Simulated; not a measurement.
# Ge_Al in AlN (F-43m), charge +1

Wanted: the geometry of Ge_Al at charge +1 in AlN (F-43m), and the states that it brings. We take a cell of 54 host atoms with 1 Al taken out and 1 Ge put in.

Method: plane-wave PAW DFT, r2SCAN; relaxation and single points of a defect supercell at fixed charge in a uniform background.

## (1) The structure

The cell holds 54 atoms: 26 Al, 27 N and 1 Ge. Its edges and angles: a = 9.269 Å, b = 9.269 Å, c = 9.269 Å, α = 60.0°, β = 60.0°, γ = 60.0°. It derives from AlN (space group F-43m). Nearest the centre at fractional (0.333, 0.667, 0.667): Ge35 at 0.00 Å, N34 at 1.89 Å, N30 at 1.89 Å, N18 at 1.89 Å, N36 at 1.89 Å, Al23 at 3.09 Å, Al31 at 3.09 Å, Al5 at 3.09 Å. The cell carries charge +1.

As a file:

```xyz
54
Lattice="0.0000 6.5542 6.5542 6.5542 0.0000 6.5542 6.5542 6.5542 0.0000" Properties=species:S:1:pos:R:3 pbc="T T T"
Al    0.0000    0.0000    0.0000
N     1.0924    1.0924    1.0924
Al    2.1847    2.1847    0.0000
N     3.2771    3.2771    1.0924
Al    4.3695    4.3695    0.0000
N     5.4618    5.4618    1.0924
Al    2.1847    0.0000    2.1847
N     3.2771    1.0924    3.2771
Al    4.3695    2.1847    2.1847
N     5.4618    3.2771    3.2771
Al    6.5542    4.3695    2.1847
N     7.6466    5.4618    3.2771
Al    4.3695    0.0000    4.3695
N     5.4618    1.0924    5.4618
Al    6.5542    2.1847    4.3695
N     7.6466    3.2771    5.4618
Al    8.7389    4.3695    4.3695
N     9.8313    5.4618    5.4618
Al    0.0000    2.1847    2.1847
N     1.0924    3.2771    3.2771
Al    2.1847    4.3695    2.1847
N     3.2771    5.4618    3.2771
Al    4.3695    6.5542    2.1847
N     5.4618    7.6466    3.2771
Al    2.1847    2.1847    4.3695
N     3.2771    3.2771    5.4618
Al    4.3695    4.3695    4.3695
N     5.4618    5.4618    5.4618
Al    6.5542    6.5542    4.3695
N     7.6466    7.6466    5.4618
Al    4.3695    2.1847    6.5542
N     5.4618    3.2771    7.6466
Al    6.5542    4.3695    6.5542
N     7.6466    5.4618    7.6466
Ge    8.7389    6.5542    6.5542
N     9.8313    7.6466    7.6466
Al    0.0000    4.3695    4.3695
N     1.0924    5.4618    5.4618
Al    2.1847    6.5542    4.3695
N     3.2771    7.6466    5.4618
Al    4.3695    8.7389    4.3695
N     5.4618    9.8313    5.4618
Al    2.1847    4.3695    6.5542
N     3.2771    5.4618    7.6466
Al    4.3695    6.5542    6.5542
N     5.4618    7.6466    7.6466
Al    6.5542    8.7389    6.5542
N     7.6466    9.8313    7.6466
Al    4.3695    4.3695    8.7389
N     5.4618    5.4618    9.8313
Al    6.5542    6.5542    8.7389
N     7.6466    7.6466    9.8313
Al    8.7389    8.7389    8.7389
N     9.8313    9.8313    9.8313
```

Known beforehand: the electronic dielectric constant, 4.64, and the static one, 8.51, computed on the host (DFPT, PBEsol, on the r2SCAN cell), and a cell off the functional's own equilibrium shifts the ionic part.

The cell's shortest repeat is 9.3 Å.

## (2) Relaxing the atoms, r2SCAN

Random displacements of about 0.05 Å break the site symmetry at the start, so that the relaxation can reach a distorted minimum if there is one. Forces are taken at one point at (¼, ¼, ¼). The cell holds 1 electron fewer than the neutral one, with a uniform background that keeps it neutral on the whole.

File qp1.relax/input.yaml:

```yaml
crystal:
  lattice:
    - [0.0, 2.18472995, 2.18472995]
    - [2.18472995, 0.0, 2.18472995]
    - [2.18472995, 2.18472995, 0.0]
  atoms:
    - { symbol: Al, position: [0.0, 0.0, 0.0] }
    - { symbol: "N", position: [0.25, 0.25, 0.25] }
  supercell: [3, 3, 3]
  defects: [{ substitution: { at: 34, symbol: Ge } }]
total_charge: 1
basis:
  ecutwfc: 500
  xc_grid: 2
hamiltonian:
  xc: r2scan
  pseudopotentials: { kind: paw, paw: { folder: soft_1 } }
kpoints:
  mp_grid: { grid: [1, 1, 1], shift: [0.25, 0.25, 0.25] }
scf:
  occupations: { method: fixed }
  max_iter: 100
output:
  forces: true
  charged_corrections: { epsilon: 4.64, static_epsilon: 8.51 }
relax:
  f_tol: 0.02
  max_steps: 80
  random_displacement: { amplitude: 0.05, seed: 9140 }
checkpoint:
  write: "../qp1.relax.run"
  compress: false
  write_wavefunctions: true
  write_every: 100000
```

On the command line:

```sh
> dft run input.yaml --threads 4 --pin off --max-ram 7536MiB --backend cpu --events-out ev --progress --plain --runs-dir out
```

Numbers of over 12 decimals in the logs are rounded to 6 here.

The log of the run:

```text
[... repeated set-up lines and file paths are left out, and long positions are rounded to six places ...]
Engine: dft, aarch64-unknown-linux-gnu
Pseudopotentials: kind: paw
Pseudopotential: Al, paw, valence charge 3, recommended cutoff 500 eV (meta_gga), soft_1/Al.paw
Pseudopotential: N, paw, valence charge 5, recommended cutoff 500 eV (meta_gga), soft_1/N.paw
Pseudopotential: Ge, paw, valence charge 14, recommended cutoff 500 eV (meta_gga), soft_1/Ge.paw
Functional definition: r2SCAN
  parameter k0 = 0.174
  parameter k1 = 0.065
  parameter a1 = 4.9479
  exchange = r2scan_x(k0 = k0, k1 = k1, a1 = a1)
  correlation = r2scan_c
Crystal: 54 atoms, lattice volume = 563.102 Å³
Basis set: ecut = 500 eV, 14331 PW (Γ), exchange–correlation on 144×144×144 points (8 copies of the dense FFT grid, shifted against one another)
Bands: 167, of which v1, the nominal top of the filled ones, is band 113 counted from 1 (112 counted from 0)
Symmetry: 1 space group operations
k-points: 1
Non-local potential: Al, projectors of the file, l = 0: 2, l = 1: 2, l = 2: 1
Non-local potential: N, projectors of the file, l = 0: 2, l = 1: 2, l = 2: 1
Non-local potential: Ge, projectors of the file, l = 0: 2, l = 1: 2, l = 2: 3, l = 3: 1
PAW form: soft (Blöchl's): semilocal exchange-correlation on the pseudo side does not see the compensation charge
PAW frozen core: Al, regenerated for the run's functional (the file was generated under x = pbe(κ = 0.804, μ = 0.219515), c = pbe(β = 0.066725))
PAW frozen core: N, regenerated for the run's functional (the file was generated under x = pbe(κ = 0.804, μ = 0.219515), c = pbe(β = 0.066725))
PAW frozen core: Ge, regenerated for the run's functional (the file was generated under x = pbe(κ = 0.804, μ = 0.219515), c = pbe(β = 0.066725))
PAW one-centre angular grid: Al, 302 points (default); XC on 160 Gauss nodes
PAW one-centre angular grid: N, 302 points (default); XC on 160 Gauss nodes
PAW one-centre angular grid: Ge, 590 points (default); XC on 160 Gauss nodes
Initial density: superposition of atomic densities (chi_scale 0.1, normalization cell, long waves kept (reshape's long-wave potential 0.14 eV rms))
Initial wavefunctions: pseudopotential atomic-orbital guess
Functional: x = r2scan, c = r2scan; τ floored in thin density (d = 2e-4 eV/Å³)
SCF iter   1: F=—  HF=-28863.938974 eV  |F-HF|=—  |Δ(HF+E_count)|=         —  Δρ=1.41e-1  dr2=1.35e2  dr2_τ=1.51e1  ethr=3.10e-3  ⟨swp⟩=5.0  Hψ=577  notcnv=0  defer=50
preconditioner: auto → Resta (q_TF=auto, 2.343 Å⁻¹)  ε∞=3.3  [insulator: Δε(μ)=5.584 eV  Ē_g=15.291 eV  n_scr=112 (ndim 8)  ℏωp=23.0 eV  f_vac=0.000  ε∞_Penn≈3.3]
SCF iter   2: F=—  HF=-28829.946984 eV  |F-HF|=—  |Δ(HF+E_count)|=    3.40e1  Δρ=4.91e-2  dr2=9.29e0  dr2_τ=2.93e0  ethr=3.10e-3  ⟨swp⟩=4.0  Hψ=404  notcnv=0  defer=50
SCF iter   3: F=—  HF=-28832.470637 eV  |F-HF|=—  |Δ(HF+E_count)|=    2.52e0  Δρ=2.47e-2  dr2=2.22e0  dr2_τ=1.18e-1  ethr=3.10e-3  ⟨swp⟩=3.0  Hψ=260  notcnv=0  defer=50
SCF iter   4: F=—  HF=-28832.745164 eV  |F-HF|=—  |Δ(HF+E_count)|=   2.75e-1  Δρ=2.63e-3  dr2=3.13e-2  dr2_τ=3.93e-3  ethr=9.84e-4  ⟨swp⟩=3.0  Hψ=234  notcnv=0  defer=50
SCF iter   5: F=—  HF=-28832.740306 eV  |F-HF|=—  |Δ(HF+E_count)|=   4.86e-3  Δρ=9.89e-4  dr2=4.04e-3  dr2_τ=4.64e-4  ethr=1.38e-5  ⟨swp⟩=3.0  Hψ=291  notcnv=0  defer=52
SCF iter   6: F=—  HF=-28832.739668 eV  |F-HF|=—  |Δ(HF+E_count)|=   6.38e-4  Δρ=2.50e-4  dr2=4.06e-4  dr2_τ=2.88e-5  ethr=1.79e-6  ⟨swp⟩=3.0  Hψ=233  notcnv=0  defer=52
SCF iter   7: F=—  HF=-28832.739707 eV  |F-HF|=—  |Δ(HF+E_count)|=   3.94e-5  Δρ=9.40e-5  dr2=4.48e-5  dr2_τ=7.44e-6  ethr=1.80e-7  ⟨swp⟩=2.0  Hψ=223  notcnv=0  defer=52
SCF iter   8: F=-28832.739702 eV  HF=-28832.739702 eV  |F-HF|=5.19e-7  |Δ(HF+E_count)|=   5.00e-6  Δρ=2.32e-5  dr2=2.80e-6  dr2_τ=2.09e-7  ethr=4.42e-9  ⟨swp⟩=4.0  Hψ=496  notcnv=0
SCF 1 converged in 8 iterations: F = -28832.739702 eV  dr2 = 2.80e-6
  greatest PAW one-centre occupation: 0.998 electrons in one spin orbital (limit 2), on the Ge atom at site 34 (counted from 0), in its partial waves of l = 2
relax step   1: F+E_penalty+E_count = -28832.73970154 eV  Δ(F+E_penalty+E_count) = +0.000e0 eV  max|allowed force component| = 2.179e0 eV/Å  Δτ_max = 0.0000 Å  (8 SCF iters, dr2 threshold 1.00e-5 eV, accepted)
[... the SCF cycles and remarks between the steps are left out from here to the last step ...]
relax step   2: F+E_penalty+E_count = -28833.93686752 eV  Δ(F+E_penalty+E_count) = -1.197e0 eV  max|allowed force component| = 1.023e0 eV/Å  Δτ_max = 0.0555 Å  (6 SCF iters, dr2 threshold 1.00e-4 eV, accepted)
relax step   3: F+E_penalty+E_count = -28834.36477289 eV  Δ(F+E_penalty+E_count) = -4.279e-1 eV  max|allowed force component| = 6.820e-2 eV/Å  Δτ_max = 0.0426 Å  (5 SCF iters, dr2 threshold 6.54e-5 eV, accepted)
relax step   4: F+E_penalty+E_count = -28834.34740307 eV  Δ(F+E_penalty+E_count) = +1.737e-2 eV  max|allowed force component| = 1.540e-1 eV/Å  Δτ_max = 0.0202 Å  (7 SCF iters, rejected (line search))
SCF iter   1: F=—  HF=-28834.368179 eV  |F-HF|=—  |Δ(HF+E_count)|=         —  Δρ=1.18e-3  dr2=6.87e-3  dr2_τ=2.01e-2  ethr=2.90e-5  ⟨swp⟩=5.0  Hψ=333  notcnv=0  defer=51
SCF iter   2: F=—  HF=-28834.366720 eV  |F-HF|=—  |Δ(HF+E_count)|=   1.46e-3  Δρ=6.25e-4  dr2=2.07e-3  dr2_τ=2.82e-5  ethr=3.04e-6  ⟨swp⟩=2.0  Hψ=178  notcnv=0  defer=51
SCF iter   3: F=—  HF=-28834.366144 eV  |F-HF|=—  |Δ(HF+E_count)|=   5.76e-4  Δρ=1.25e-4  dr2=5.99e-5  dr2_τ=1.10e-5  ethr=9.15e-7  ⟨swp⟩=2.0  Hψ=224  notcnv=0  defer=50
SCF iter   4: F=—  HF=-28834.365925 eV  |F-HF|=—  |Δ(HF+E_count)|=   2.19e-4  Δρ=4.98e-5  dr2=9.93e-6  dr2_τ=1.49e-6  ethr=2.65e-8  ⟨swp⟩=2.0  Hψ=230  notcnv=0  defer=50
SCF iter   5: F=—  HF=-28834.365929 eV  |F-HF|=—  |Δ(HF+E_count)|=   3.33e-6  Δρ=1.99e-5  dr2=1.60e-6  dr2_τ=6.93e-8  ethr=4.39e-9  ⟨swp⟩=2.0  Hψ=225  notcnv=0  defer=50
SCF iter   6: F=—  HF=-28834.365929 eV  |F-HF|=—  |Δ(HF+E_count)|=   2.59e-7  Δρ=7.16e-6  dr2=2.27e-7  dr2_τ=1.51e-8  ethr=7.10e-10  ⟨swp⟩=2.0  Hψ=198  notcnv=0  defer=50
SCF iter   7: F=-28834.365929 eV  HF=-28834.365929 eV  |F-HF|=4.17e-9  |Δ(HF+E_count)|=   3.77e-8  Δρ=2.45e-6  dr2=2.19e-8  dr2_τ=1.22e-9  ethr=4.42e-11  ⟨swp⟩=4.0  Hψ=423  notcnv=0
SCF 5 converged in 7 iterations: F = -28834.365929 eV  dr2 = 2.19e-8
relax step   5: F+E_penalty+E_count = -28834.36592875 eV  Δ(F+E_penalty+E_count) = -1.156e-3 eV  max|allowed force component| = 1.393e-2 eV/Å  Δτ_max = 0.0056 Å  (7 SCF iters, accepted)
NSCF: frozen V_eff on 1 k-points
the band table was solved once a step of the walk had ended and its energy, with any forces and stress, was formed, with the checks that follow a solve (981 applications of the Hamiltonian). They found nothing against the state; [...]
iter 1 solved again at ethr=9.70e-12 eV; its pass at ethr=3.10e-3 eV (dr2=2.19e-8 eV) is discarded
SCF iter   1: F=—  HF=-28834.365929 eV  |F-HF|=—  |Δ(HF+E_count)|=         —  Δρ=2.45e-6  dr2=2.19e-8  dr2_τ=1.22e-9  ethr=9.70e-12  ⟨swp⟩=1.0  Hψ=467  notcnv=0
SCF iter   2: F=-28834.365929 eV  HF=-28834.365929 eV  |F-HF|=1.08e-9  |Δ(HF+E_count)|=  5.89e-10  Δρ=1.34e-6  dr2=6.10e-9  dr2_τ=3.40e-10  ethr=9.68e-12  ⟨swp⟩=3.0  Hψ=365  notcnv=0
SCF 6 converged in 2 iterations: F = -28834.365929 eV  dr2 = 6.10e-9
NSCF: frozen V_eff on 1 k-points
the band table was solved once a step of the walk had ended and its energy, with any forces and stress, was formed, with the checks that follow a solve (656 applications of the Hamiltonian). They found nothing against the state; [...]
SCF converged after 2 iterations
Free energy (F): -28834.365929 eV
Harris-Foulkes:  -28834.365929 eV  (|F-HF|=1.08e-9)
Internal energy: -28834.365929 eV  (E = F + TS)
E sigma→0 (E₀):  -28834.365929 eV
Fermi energy:    6.874222 eV
--- Per-component energies (eV) ---
  E_band       = 167.650533
  E_kinetic    = 4318.501511
  E_local      = -8621.818658  (includes V_loc(G=0)·N_el)
  E_nonlocal   = 1388.188503
  E_hartree    = 3544.203641
  E_xc         = -2618.502971
  E_vxc        = -3202.157033  (∫ρ·V_xc dr)
  E_paw        = -17891.644161  (= ΣΔE_a)
  E_vpaw       = -974.334888  (= ΣTr[D̂ρ^β])
  E_aug_tail   = -0.000234  (compensation charges beyond the density's cutoff)
  E_vtau       = 170.864234  (kinetic-family band-sum trace: ∫τ·v_τ [+ j·A + Jᵃ·Aᵃ] dr)
  E_ewald      = -8949.846739
  E_core_change = -3.446821  (= ΣΔE_core)
  E_smearing   = -0.000000  (= −TS)
  E_closure    = 0.000000  (closes the sum)
  E_deformation_potential = 17.323481  (in the stress; not in F)
  Σ components = -28834.365929   (vs F -28834.365929, Δ=0.00e0)
--- Forces (eV/Å), atoms counted from 1 ---
  atom   1  Al    -0.00536320     0.00548028    -0.00549666
  atom   2  N     -0.00353181    -0.00228358    -0.00327697
  [... 2 atoms left out ...]
  atom   5  Al     0.00151127    -0.00178707     0.00821623
  [... 7 atoms left out ...]
  atom  13  Al     0.00106810     0.01392545     0.00217499
  [... 4 atoms left out ...]
  atom  18  N     -0.00125517     0.00470392     0.00294136
  [... 4 atoms left out ...]
  atom  23  Al    -0.00181695     0.00207610     0.00039988
  [... 6 atoms left out ...]
  atom  30  N      0.00202280     0.00197384     0.00038309
  atom  31  Al    -0.00095312    -0.00241888    -0.00840648
  [... 2 atoms left out ...]
  atom  34  N      0.00032765     0.00093230     0.00046733
  atom  35  Ge    -0.00419687    -0.00374715     0.00017372
  atom  36  N      0.00303028     0.00052543     0.00225429
  [... 16 atoms left out ...]
  atom  53  Al    -0.00443768    -0.00011671    -0.00249806
  [... 1 atom left out ...]
  max |Σ_I F_I| component: 9.75e-3 eV/Å
--- Charged-cell corrections in eV (Makov–Payne, q = +1.000 e, ε = 8.510) ---
  F (periodic)     = -28834.365929  (uncorrected; the corrections below are reported, never added to it)
  E_corr1          = +0.295917  (monopole, q²α_M/2εL)
  F Makov-Payne    = -28834.070012  (F + E_corr1; no measured alignment; for a localised charge, not one spread in a band: unchecked)
  no potential alignment in this run, which stands beside a crystal: run the host's input off dft write-host-input, and read the two finished runs by dft place-levels (neither reads a slab, a wire or a sheet, whose cell leaves a vacuum)
--- Band table (eV) ---
  k-point 0: bands = ["-17.3261", "-17.3241", "-17.3241", "-17.1997", [... 159 left out ...] "17.9609", "17.9649", "18.6508", "18.7347"]
--- Relaxed structure (5 steps of the walk, 4 accepted, 0 SCFs on fresh bases) ---
  F+E_penalty+E_count = -28834.36592875 eV   max|allowed force component| = 1.393e-2 eV/Å
  atoms:
    - { symbol: Al, position: [0.000290, 0.000474, -4.047882266430483e-5] }
    - { symbol: N, position: [0.084358, 0.083472, 0.083076] }
    [... 2 atoms left out ...]
    - { symbol: Al, position: [-0.000308, 0.003558, 0.664878] }
    [... 7 atoms left out ...]
    - { symbol: Al, position: [-0.000314, 0.665306, 0.003100] }
    [... 4 atoms left out ...]
    - { symbol: N, position: [0.086574, 0.749306, 0.748838] }
    [... 4 atoms left out ...]
    - { symbol: Al, position: [0.332700, 0.003919, 0.664911] }
    [... 6 atoms left out ...]
    - { symbol: N, position: [0.416709, 0.419208, 0.748829] }
    - { symbol: Al, position: [0.332761, 0.665352, 0.003427] }
    [... 2 atoms left out ...]
    - { symbol: N, position: [0.416685, 0.749304, 0.418769] }
    - { symbol: Ge, position: [0.334247, 0.666853, 0.666438] }
    - { symbol: N, position: [0.417059, 0.749670, 0.749211] }
    [... 16 atoms left out ...]
    - { symbol: Al, position: [0.671277, 0.665349, 0.664896] }
    [... 1 atom left out ...]
```

Elapsed: 50 s, on 4 threads of Arm Neoverse V1, shared host; peak memory 1.2 GiB; 3.1 min of CPU time.

Relaxation path:

| step | energy less that of the first step (eV) | largest force component (eV/Å) |
| --- | --- | --- |
| 1 | 0.0000 | 2.1793 |
| 2 | -1.1972 | 1.0226 |
| 3 | -1.6251 | 0.0682 |
| 4 | -1.6077 | 0.1540 |
| 5 | -1.6262 | 0.0139 |

Relaxation step 4 was tried and not accepted.

The atoms that moved most (Å, from the sites as typed, ahead of the random displacement, the mean shift of all atoms taken out):

| atom | dx | dy | dz | length |
| --- | --- | --- | --- | --- |
| Al17 | -0.020 | -0.017 | -0.017 | 0.031 |
| Al33 | -0.016 | -0.017 | -0.020 | 0.031 |
| Al29 | -0.016 | -0.020 | -0.016 | 0.031 |
| Al23 | 0.016 | -0.019 | 0.016 | 0.029 |
| Al53 | -0.018 | 0.016 | 0.016 | 0.029 |
| Al31 | 0.016 | 0.016 | -0.018 | 0.029 |
| Al47 | -0.017 | 0.013 | 0.016 | 0.027 |
| Al21 | 0.015 | -0.017 | 0.013 | 0.027 |

The largest force component ends at 0.0139 eV/Å, within the tolerance of 0.02 eV/Å. The energy fell by 1.63 eV, counted from the randomly displaced start.

Neighbours of Ge35 at the end:

```csv
atom,distance (Å)
N30,1.874
N34,1.874
N18,1.874
N36,1.880
Al31,3.110
Al53,3.110
Al23,3.110
Al13,3.111
Al5,3.111
Al25,3.111
Al21,3.111
Al51,3.111
Al47,3.111
Al29,3.115
Al33,3.115
Al17,3.115
```

(Part 1 of 2 ends here.)

[Logs are printed without paths, hosts, clocks, repeated set-up lines and the standing remarks that a program may print on its own settings, such as how far it seeks lower states.]

[Hosts, paths, dates, database ids (printed as entryN), source tags and the programs' standing remarks are cut or masked in the printed files.]

[A defect's name tells the site on which it was built; relaxed atoms can leave that site.]

[For some hosts the program warned that the k-mesh of the response run may be too coarse for force constants and the static dielectric constant; such warnings are not shown here.]
